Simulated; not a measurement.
# Magnetic state of GdMn2Si2 from several starts

A self-consistent run ends on one state, which hangs on the start. Several orders of GdMn2Si2 are therefore started and their energies compared.

Program: an electronic-structure code. Level of theory: PBE with U = 6 eV on Gd f; plane-wave spin-polarised DFT, collinear, default PAW files, self-consistent single point. Results are calculated unless marked as measured.

### Step 1. The starting structure

Symmetry: I4/mmm, No. 139, tetragonal system. The conventional cell has a = 3.924 Å, b = 3.924 Å, c = 10.081 Å, α = 90.00°, β = 90.00°, γ = 90.00°. Nearest to Gd lie 8 Si at 3.05 Å and 8 Mn at 3.19 Å. Nearest to Mn lie 4 Si at 2.32 Å and 4 Mn at 2.77 Å and 4 Gd at 3.19 Å. Nearest to Si lie 4 Mn at 2.32 Å and 1 Si at 2.55 Å and 4 Gd at 3.05 Å. Farther neighbours are not listed.

### Step 2. Order 1, typed as ferro +++

The density is converged from the given moments; the state reached depends on that start.

All moments start parallel, the simplest order.

input.yaml

```yaml
crystal:
  lattice:
    - [-1.961948, 1.961948, 5.040335]
    - [1.961948, -1.961948, 5.040335]
    - [1.961948, 1.961948, -5.040335]
  atoms:
    - { symbol: Gd, position: [0.0, 0.0, 0.0], spin: 7.0 }
    - { symbol: Mn, position: [0.75, 0.25, 0.5], spin: 3.5 }
    - { symbol: Mn, position: [0.25, 0.75, 0.5], spin: 3.5 }
    - { symbol: Si, position: [0.626712, 0.626712, 0.0] }
    - { symbol: Si, position: [0.373288, 0.373288, 0.0] }
magnetization:
  spin_polarized: true
kpoints:
  mp_grid: { grid: [12, 12, 12] }
hamiltonian:
  xc: pbe
  hubbard: { sites: [{ species: Gd, l: f, u_eff: 6.0 }] }
scf:
  occupations: { method: fermi_dirac, width: 0.1 }
  lower_state_search: "off"
checkpoint:
  write: ground.run
  compress: false
  write_wavefunctions: false
  write_every: 100000
```

Started as:

```bash
dft run input.yaml --threads 4 --pin off --max-ram 8192MiB --backend cpu --events-out ev --progress --plain --runs-dir out
```

Numbers of over 12 decimals in the logs are rounded to 6 here.

The program printed:

```text
basis.fft_grid_basis auto: the FFT boxes are laid along the combinations [[1, 0, 1], [0, 1, 1], [0, 0, 1]] of the cell's own vectors, 3.924, 3.924 and 5.754 Å long. The dense box has 27×27×40 points. Along the cell's own vectors, as sized, it would have 40×40×40, 2.19 times as many. Of the 16 symmetry operations that the crystal satisfies within crystal.symmetry.tolerance (time reversal apart; of a slab, those that k [...]
Gd: projections on atomic orbitals take those of the free atom [Kr 4d10] 4f7 5s2 5p6 5d1 6s2, of charge +0.00 (hamiltonian.pseudopotentials.projection_atoms); the dataset's partial waves leave at most 2.5e-4 of an orbital's norm unspanned inside its sphere
Mn: projections on atomic orbitals take those of the free atom [Ne] 3s2 3p6 3d5 4s2, of charge +0.00 (hamiltonian.pseudopotentials.projection_atoms); the dataset's partial waves leave at most 9.0e-7 of an orbital's norm unspanned inside its sphere
Si: projections on atomic orbitals take those of the free atom [Ne] 3s2 3p2, of charge +0.00 (hamiltonian.pseudopotentials.projection_atoms); the dataset's partial waves leave at most 6.1e-8 of an orbital's norm unspanned inside its sphere
Engine: dft, aarch64-unknown-linux-gnu
Pseudopotentials: kind: paw
Pseudopotential: Gd, paw, valence charge 18, recommended cutoff 420 eV (normal), Gd.paw
Pseudopotential: Mn, paw, valence charge 15, recommended cutoff 420 eV (normal), Mn.paw
Pseudopotential: Si, paw, valence charge 4, recommended cutoff 420 eV (normal), Si.paw
Functional definition: PBE
  parameter kappa = 0.804
  parameter beta = 0.066725
  exchange = pbe_x(kappa = kappa, mu = beta*pi^2/3)
  correlation = pbe_c(beta = beta)
Crystal: 5 atoms, lattice volume = 77.606 Å³
Basis set: ecut = 420 eV, 1541 PW (Γ), FFT grids on a1+a3, a2+a3, a3
Bands: 42, of which v1, the nominal top of the filled ones, is band 28 counted from 1 (27 counted from 0)
Symmetry: 16 space group operations
Space group: I4/mmm (ITA 139), of the structure as read, at distance tolerance 4.3e-5 Å
Magnetic group: BNS 139.531 (UNI 1191), of the structure as read, at distance tolerance 4.3e-5 Å
k-points: 163 of 1728
Non-local potential: Gd, projectors of the file, l = 0: 3, l = 1: 2, l = 2: 2, l = 3: 3
Non-local potential: Mn, projectors of the file, l = 0: 3, l = 1: 2, l = 2: 3, l = 3: 1
Non-local potential: Si, projectors of the file, l = 0: 2, l = 1: 2, l = 2: 2
PAW form: soft (Blöchl's): semilocal exchange-correlation on the pseudo side does not see the compensation charge
PAW one-centre angular grid: Gd, 590 points (default); XC on 64 Gauss nodes
PAW one-centre angular grid: Mn, 590 points (default); XC on 64 Gauss nodes
PAW one-centre angular grid: Si, 110 points (default); XC on 64 Gauss nodes
Initial density: superposition of atomic densities (chi_scale 0.1, normalization cell, long waves kept (reshape's long-wave potential 0.00 eV rms))
Starting moments: Σ|m| = 14 μB on 3 of 5 sites
Initial wavefunctions: pseudopotential atomic-orbital guess
Functional: x = pbe(κ = 0.804, μ = 0.219515), c = pbe(β = 0.066725)
SCF iter   1: F=—  HF=-18401.008146 eV  |F-HF|=—  |Δ(HF+E_count)|=         —  Δρ=1.98e-1 (↑1.86e-1 ↓1.98e-1)  dr2=4.38e0  dr2_m=2.49e1  M=11.875 μB ∫|m|=12.300 μB  β_m=0.30  ethr=3.10e-3  ⟨swp⟩=6.3  Hψ=53131  notcnv=0
preconditioner: auto → Kerker (q_TF=auto, 2.584 Å⁻¹)  [metal: Δε(μ)=0.002 eV  Ē_g=10.057 eV  σ=0.100 eV  W_gap=0.01  n_scr=24 (ndim 8)  ℏωp=26.0 eV  f_vac=0.000  D(μ)=3.85/eV (n_scr^D=32)]
spin=Collinear: Kerker preconditioning applied to the charge; magnetization (m = ρ↑ − ρ↓) channel mixes plain (no charge-response kernel on spin).
SCF iter   2: F=—  HF=-18402.227075 eV  |F-HF|=—  |Δ(HF+E_count)|=    1.22e0  Δρ=1.47e-1 (↑1.25e-1 ↓1.47e-1)  dr2=1.46e0  dr2_m=1.31e1  M=11.569 μB ∫|m|=12.063 μB  β_m=0.30  ethr=3.10e-3  ⟨swp⟩=3.0  Hψ=28840  notcnv=0  defer=880
SCF iter   3: F=—  HF=-18403.214189 eV  |F-HF|=—  |Δ(HF+E_count)|=   9.87e-1  Δρ=1.06e-1 (↑9.48e-2 ↓1.06e-1)  dr2=7.74e-1  dr2_m=7.06e0  M=11.290 μB ∫|m|=11.809 μB  β_m=0.30  ethr=2.61e-3  ⟨swp⟩=2.0  Hψ=17245  notcnv=0  defer=936
SCF iter   4: F=—  HF=-18403.626746 eV  |F-HF|=—  |Δ(HF+E_count)|=   4.13e-1  Δρ=7.55e-2 (↑7.31e-2 ↓7.55e-2)  dr2=9.05e-2  dr2_m=3.92e0  M=11.188 μB ∫|m|=11.715 μB  β_m=0.30  ethr=1.38e-3  ⟨swp⟩=2.9  Hψ=22421  notcnv=0  defer=937
SCF iter   5: F=—  HF=-18403.926911 eV  |F-HF|=—  |Δ(HF+E_count)|=   3.00e-1  Δρ=5.53e-2 (↑5.53e-2 ↓5.38e-2)  dr2=8.30e-3  dr2_m=2.12e0  M=11.062 μB ∫|m|=11.590 μB  β_m=0.30  ethr=1.62e-4  ⟨swp⟩=2.6  Hψ=22717  notcnv=0  defer=930
SCF iter   6: F=—  HF=-18404.100058 eV  |F-HF|=—  |Δ(HF+E_count)|=   1.73e-1  Δρ=4.00e-2 (↑4.00e-2 ↓3.93e-2)  dr2=1.14e-3  dr2_m=1.12e0  M=10.955 μB ∫|m|=11.483 μB  β_m=0.30  ethr=1.48e-5  ⟨swp⟩=2.5  Hψ=26465  notcnv=0  defer=927
SCF iter   7: F=—  HF=-18404.192162 eV  |F-HF|=—  |Δ(HF+E_count)|=   9.21e-2  Δρ=3.04e-2 (↑3.04e-2 ↓2.88e-2)  dr2=2.14e-3  dr2_m=6.23e-1  M=10.863 μB ∫|m|=11.388 μB  β_m=0.30  ethr=2.04e-6  ⟨swp⟩=2.6  Hψ=22821  notcnv=0  defer=926
SCF iter   8: F=—  HF=-18404.246065 eV  |F-HF|=—  |Δ(HF+E_count)|=   5.39e-2  Δρ=2.27e-2 (↑2.27e-2 ↓2.17e-2)  dr2=1.10e-3  dr2_m=3.51e-1  M=10.790 μB ∫|m|=11.310 μB  β_m=0.30  ethr=2.04e-6  ⟨swp⟩=2.0  Hψ=25528  notcnv=0  defer=924
Mixer restart at iter 8: flushing history
spin-set hold released at iteration 8 (site moments contracting): the magnetisation degrees of freedom join the quasi-Newton model from the next iteration; the mixer history was flushed
SCF iter   9: F=—  HF=-18404.277611 eV  |F-HF|=—  |Δ(HF+E_count)|=   3.15e-2  Δρ=1.69e-2 (↑1.69e-2 ↓1.67e-2)  dr2=6.98e-4  dr2_m=2.01e-1  M=10.728 μB ∫|m|=11.243 μB  β_m=0.65  ethr=1.96e-6  ⟨swp⟩=2.1  Hψ=23218  notcnv=0  defer=911
SCF iter  10: F=—  HF=-18404.327667 eV  |F-HF|=—  |Δ(HF+E_count)|=   5.01e-2  Δρ=6.18e-3 (↑6.18e-3 ↓1.16e-3)  dr2=1.97e-2  dr2_m=8.81e-3  M=10.532 μB ∫|m|=11.010 μB  β_m=0.82  ethr=1.25e-6  ⟨swp⟩=3.0  Hψ=30214  notcnv=0  defer=903
SCF iter  11: F=—  HF=-18404.333359 eV  |F-HF|=—  |Δ(HF+E_count)|=   5.69e-3  Δρ=6.08e-3 (↑2.56e-3 ↓6.08e-3)  dr2=6.28e-2  dr2_m=2.57e-3  M=10.487 μB ∫|m|=10.956 μB  β_m=0.74  ethr=1.25e-6  ⟨swp⟩=3.0  Hψ=29033  notcnv=0  defer=896
SCF iter  12: F=—  HF=-18404.328417 eV  |F-HF|=—  |Δ(HF+E_count)|=   4.94e-3  Δρ=8.29e-4 (↑8.29e-4 ↓2.20e-4)  dr2=5.34e-4  dr2_m=1.23e-4  M=10.457 μB ∫|m|=10.903 μB  β_m=0.87  ethr=1.25e-6  ⟨swp⟩=2.7  Hψ=29093  notcnv=0  defer=870
SCF iter  13: F=—  HF=-18404.328463 eV  |F-HF|=—  |Δ(HF+E_count)|=   4.56e-5  Δρ=1.70e-4 (↑1.70e-4 ↓1.07e-4)  dr2=1.21e-5  dr2_m=1.12e-5  M=10.449 μB ∫|m|=10.891 μB  β_m=0.94  ethr=9.53e-7  ⟨swp⟩=2.1  Hψ=15675  notcnv=0  defer=863
SCF iter  14: F=—  HF=-18404.328476 eV  |F-HF|=—  |Δ(HF+E_count)|=   1.27e-5  Δρ=7.02e-5 (↑7.02e-5 ↓6.34e-5)  dr2=7.16e-6  dr2_m=1.37e-6  M=10.447 μB ∫|m|=10.888 μB  β_m=0.80  ethr=2.17e-8  ⟨swp⟩=2.1  Hψ=21208  notcnv=0  defer=863
SCF iter  15: F=—  HF=-18404.328473 eV  |F-HF|=—  |Δ(HF+E_count)|=   2.55e-6  Δρ=4.10e-5 (↑4.06e-5 ↓4.10e-5)  dr2=5.06e-6  dr2_m=1.54e-7  M=10.446 μB ∫|m|=10.887 μB  β_m=0.90  ethr=1.28e-8  ⟨swp⟩=2.0  Hψ=19107  notcnv=0  defer=863
SCF iter  16: F=-18404.328473 eV  HF=-18404.328473 eV  |F-HF|=8.48e-9  |Δ(HF+E_count)|=   1.07e-7  Δρ=5.26e-6 (↑3.29e-6 ↓5.26e-6)  dr2=1.66e-8  dr2_m=1.09e-8  M=10.446 μB ∫|m|=10.887 μB  ethr=1.79e-10  ⟨swp⟩=2.2  Hψ=38049  notcnv=0
SCF 1 converged in 16 iterations: F = -18404.328473 eV  dr2 = 1.66e-8
  greatest PAW one-centre occupation: 1.000 electrons in one spin orbital (limit 2), on the Mn atom at site 2 (counted from 0), in its partial waves of l = 0
SCF converged after 16 iterations
Magnetization: 10.4464 μB (33.2232 up, 22.7768 down)
Absolute magnetization: 10.8872 μB (∫|ρ↑−ρ↓|, with the PAW one-centre terms)
Spin contamination: 0.1068 ħ² per cell (⟨S²⟩ above its minimum at these occupations)
Per-site moments (μB) at R_I (Å): [(7.038912, 1.259989), (1.624745, 0.958018), (1.624745, 0.958018), (-0.068430, 0.958018), (-0.068430, 0.958018)]
Free energy (F): -18404.328473 eV
Harris-Foulkes:  -18404.328473 eV  (|F-HF|=8.48e-9)
Internal energy: -18404.234134 eV  (E = F + TS)
E sigma→0 (E₀):  -18404.281303 eV
Entropy (-TS):   -0.094339 eV (-18.868 meV/atom)
Fermi energy:    14.439576 eV
--- Per-component energies (eV) ---
  E_band       = -420.233274
  E_kinetic    = 1109.546456
  E_local      = -6497.728463  (includes V_loc(G=0)·N_el)
  E_nonlocal   = 815.545555
  E_hartree    = 2761.157604
  E_xc         = -579.168178
  E_vxc        = -648.288836  (∫ρ·V_xc dr)
  E_hubbard    = 0.090820  (on-site DFT+U / exact-exchange correction)
  E_vhub       = -20.878268  (the Hubbard potential's part of the band-sum identity)
  E_paw        = -10071.044841  (= ΣΔE_a)
  E_vpaw       = -700.744055  (= ΣTr[D̂ρ^β])
  E_aug_tail   = -0.000007  (compensation charges beyond the density's cutoff)
  E_ewald      = -5942.633080
  E_smearing   = -0.094339  (= −TS)
  E_closure    = 0.000000  (closes the sum)
  Σ components = -18404.328473   (vs F -18404.328473, Δ=0.00e0)
Occupation matrices written to <dir>
```

The job ended after 27 s (4 threads of Arm Neoverse V1, shared host; peak memory 1.1 GiB).

Site moment by atom:

```csv
atom,site moment (μB)
Gd1,7.04
Mn2,1.62
Mn3,1.62
Si4,-0.07
Si5,-0.07
```

The run ends ferromagnetic, with moments up to 7.04 μB.

### Step 3. Order 2, typed as antiferro q=(1/2,1/2,1/2) +−+−−+

Wavevectors q are in fractions of the reciprocal vectors of the first cell as typed.

Now an order with opposed moments, at the same cutoff and smearing.

This order needs a doubled cell of 10 atoms.

input.yaml, the sections that differ from step 2:

```yaml
crystal:
  lattice:
    - [-3.923896, 3.923896, 10.08067]
    - [0.0, 0.0, 10.08067]
    - [0.0, 3.923896, 0.0]
  atoms:
    - { symbol: Gd, position: [0.0, 0.0, 0.0], spin: 7.0 }
    - { symbol: Gd, position: [0.5, 0.0, 0.0], spin: -7.0 }
    - { symbol: Mn, position: [0.0, 0.25, 0.5], spin: 3.5 }
    - { symbol: Mn, position: [0.5, 0.25, 0.5], spin: -3.5 }
    - { symbol: Mn, position: [0.5, 0.75, 0.5], spin: -3.5 }
    - { symbol: Mn, position: [0.0, 0.75, 0.5], spin: 3.5 }
    - { symbol: Si, position: [0.0, 0.626712, 0.0] }
    - { symbol: Si, position: [0.5, 0.626712, 0.0] }
    - { symbol: Si, position: [0.0, 0.373288, 0.0] }
    - { symbol: Si, position: [0.5, 0.373288, 0.0] }
kpoints:
  mp_grid: { grid: [6, 12, 12] }
# magnetization, hamiltonian, scf, checkpoint: as in step 2
```

The program printed:

```text
[...]
Crystal: 10 atoms, lattice volume = 155.212 Å³
Basis set: ecut = 420 eV, 3049 PW (Γ)
Bands: 84, of which v1, the nominal top of the filled ones, is band 56 counted from 1 (55 counted from 0)
Symmetry: 8 space group operations
[...]
k-points: 172 of 864
[...]
Starting moments: Σ|m| = 28 μB on 6 of 10 sites
Starting magnetic order: antiferromagnet; a translation exchanges its spin sublattices: spin-degenerate at every k-point
[...]
SCF iter   1: F=—  HF=-36802.533701 eV  |F-HF|=—  |Δ(HF+E_count)|=         —  Δρ=1.88e-1 (↑1.88e-1 ↓1.88e-1)  dr2=8.98e0  dr2_m=4.75e1  M=0.000 μB ∫|m|=25.621 μB  β_m=0.30  ethr=3.10e-3  ⟨swp⟩=5.1  Hψ=52898  notcnv=0  defer=729
[...]
SCF iter  19: F=-36808.071971 eV  HF=-36808.071971 eV  |F-HF|=1.35e-9  |Δ(HF+E_count)|=   4.00e-8  Δρ=2.54e-6 (↑2.54e-6 ↓2.54e-6)  dr2=1.20e-8  dr2_m=5.13e-9  M=0.000 μB ∫|m|=21.983 μB  ethr=8.93e-11  ⟨swp⟩=3.4  Hψ=34087  notcnv=0
SCF 1 converged in 19 iterations: F = -36808.071971 eV  dr2 = 1.20e-8
[...]
SCF converged after 19 iterations
Magnetization: 0.0000 μB (56.0000 up, 56.0000 down)
Absolute magnetization: 21.9846 μB (∫|ρ↑−ρ↓|, with the PAW one-centre terms)
[...]
Per-site moments (μB) at R_I (Å): [(7.074667, 1.259989), (-7.074667, 1.259989), (1.633633, 0.958018), (-1.633633, 0.958018), (-1.633633, 0.958018), (1.633633, 0.958018), (0.011443, 0.958018), (-0.011443, 0.958018), (0.011443, 0.958018), (-0.011443, 0.958018)]
Free energy (F): -36808.071971 eV
[...]
Internal energy: -36807.686805 eV  (E = F + TS)
E sigma→0 (E₀):  -36807.879388 eV
Entropy (-TS):   -0.385166 eV (-38.517 meV/atom)
Fermi energy:    14.495823 eV
[...]
Occupation matrices written to <dir>
```

It took 88 s on 4 threads; peak memory 3.3 GiB.

Site moment by atom:

```csv
atom,site moment (μB)
Gd1,7.07
Gd2,-7.07
Mn3,1.63
Mn4,-1.63
Mn5,-1.63
Mn6,1.63
Si7,0.01
Si8,-0.01
Si9,0.01
Si10,-0.01
```

The run ends antiferromagnetic, with moments up to 7.07 μB, 58.5 meV an atom above the first run in free energy.

### Step 4. Run 3 (antiferro q=(0,1/2,0) +−+−−+)

A self-consistent run from these starting moments shows which magnetic state they lead to.

The cell is doubled to 10 atoms to hold this order.

This run holds the same structure in another cell (a 11.507 → 5.754 Å, b 10.081 → 11.507 Å, c 3.924 → 5.754 Å, α 90.0 → 140.1°, β 70.1 → 140.1°, γ 28.8 → 57.7°).

input.yaml, the sections that differ from step 3:

```yaml
crystal:
  lattice:
    - [-1.961948, 1.961948, 5.040335]
    - [3.923896, -3.923896, 10.08067]
    - [1.961948, 1.961948, -5.040335]
  atoms:
    - { symbol: Gd, position: [0.0, 0.0, 0.0], spin: 7.0 }
    - { symbol: Gd, position: [0.0, 0.5, 0.0], spin: -7.0 }
    - { symbol: Mn, position: [0.75, 0.125, 0.5], spin: 3.5 }
    - { symbol: Mn, position: [0.75, 0.625, 0.5], spin: -3.5 }
    - { symbol: Mn, position: [0.25, 0.375, 0.5], spin: -3.5 }
    - { symbol: Mn, position: [0.25, 0.875, 0.5], spin: 3.5 }
    - { symbol: Si, position: [0.626712, 0.313356, 0.0] }
    - { symbol: Si, position: [0.626712, 0.813356, 0.0] }
    - { symbol: Si, position: [0.373288, 0.186644, 0.0] }
    - { symbol: Si, position: [0.373288, 0.686644, 0.0] }
kpoints:
  mp_grid: { grid: [12, 6, 12] }
# magnetization, hamiltonian, scf, checkpoint: as in step 3
```

The program printed:

```text
[...]
Crystal: 10 atoms, lattice volume = 155.212 Å³
Basis set: ecut = 420 eV, 3065 PW (Γ), FFT grids on a1+a3, a2+2a3, a3
Bands: 84, of which v1, the nominal top of the filled ones, is band 56 counted from 1 (55 counted from 0)
Symmetry: 4 space group operations
[...]
k-points: 242 of 864
[...]
Starting moments: Σ|m| = 28 μB on 6 of 10 sites
[...]
Free energy (F): -36808.405375 eV
[...]
Internal energy: -36808.143609 eV  (E = F + TS)
E sigma→0 (E₀):  -36808.274492 eV
Entropy (-TS):   -0.261766 eV (-26.177 meV/atom)
Fermi energy:    14.423189 eV
[...]
Occupation matrices written to <dir>
[key lines of the parts left out:]
SCF converged after 17 iterations
Magnetization: 0.0000 μB (56.0000 up, 56.0000 down)
```

The job ended after 1.8 min (4 threads; peak memory 4.3 GiB).

Site moment by atom:

```csv
atom,site moment (μB)
Gd1,7.07
Gd2,-7.07
Mn3,1.70
Mn4,-1.70
Mn5,-1.70
Mn6,1.70
Si7,0.02
Si8,-0.02
Si9,-0.02
Si10,0.02
```

The run ends antiferromagnetic, with moments up to 7.07 μB, 25.2 meV an atom above the first run in free energy.

### Step 5. Order 4, typed as antiferro q=(0,0,1/2) +−+−−+

The cell is doubled to 10 atoms to hold this order.

This run holds the same structure in another cell (b 11.507 → 5.754 Å, c 5.754 → 11.507 Å).

input.yaml, the sections that differ from step 4:

```yaml
crystal:
  lattice:
    - [-1.961948, 1.961948, 5.040335]
    - [1.961948, -1.961948, 5.040335]
    - [3.923896, 3.923896, -10.08067]
  atoms:
    - { symbol: Gd, position: [0.0, 0.0, 0.0], spin: 7.0 }
    - { symbol: Gd, position: [0.0, 0.0, 0.5], spin: -7.0 }
    - { symbol: Mn, position: [0.75, 0.25, 0.25], spin: 3.5 }
    - { symbol: Mn, position: [0.75, 0.25, 0.75], spin: -3.5 }
    - { symbol: Mn, position: [0.25, 0.75, 0.25], spin: -3.5 }
    - { symbol: Mn, position: [0.25, 0.75, 0.75], spin: 3.5 }
    - { symbol: Si, position: [0.626712, 0.626712, 0.0] }
    - { symbol: Si, position: [0.626712, 0.626712, 0.5] }
    - { symbol: Si, position: [0.373288, 0.373288, 0.0] }
    - { symbol: Si, position: [0.373288, 0.373288, 0.5] }
kpoints:
  mp_grid: { grid: [12, 12, 6] }
# magnetization, hamiltonian, scf, checkpoint: as in step 4
```

The program printed:

```text
[...]
Crystal: 10 atoms, lattice volume = 155.212 Å³
Basis set: ecut = 420 eV, 3059 PW (Γ), FFT grids on a1+a2+a3, a2, −a1+a2
Bands: 84, of which v1, the nominal top of the filled ones, is band 56 counted from 1 (55 counted from 0)
Symmetry: 4 space group operations
[...]
k-points: 260 of 864
[...]
Starting moments: Σ|m| = 28 μB on 6 of 10 sites
[...]
Free energy (F): -36808.176364 eV
[...]
Internal energy: -36807.821256 eV  (E = F + TS)
E sigma→0 (E₀):  -36807.998810 eV
Entropy (-TS):   -0.355108 eV (-35.511 meV/atom)
Fermi energy:    14.355743 eV
[...]
Occupation matrices written to <dir>
[key lines of the parts left out:]
SCF converged after 20 iterations
Magnetization: 0.0000 μB (56.0000 up, 56.0000 down)
```

Run time: 2.4 min. Hardware: 4 threads; peak memory 4.6 GiB; 9.4 min of CPU time.

The run ends antiferromagnetic, with moments up to 7.07 μB, 48.1 meV an atom above the first run in free energy.

[end of part 1 of 2]

[Logs and program files are shortened in this print: banners, set-up blocks, solver, clock and traceback lines can be left out without a mark of their own.]

[Logs are printed without paths, hosts, clocks, repeated set-up lines and the standing remarks that a program may print on its own settings, such as how far it seeks lower states.]

[Hosts, paths, dates, database ids (printed as entryN), source tags and the programs' standing remarks are cut or masked in the printed files.]

[Where a cell is said to come from a database of computed structures, the database is the Materials Project.]
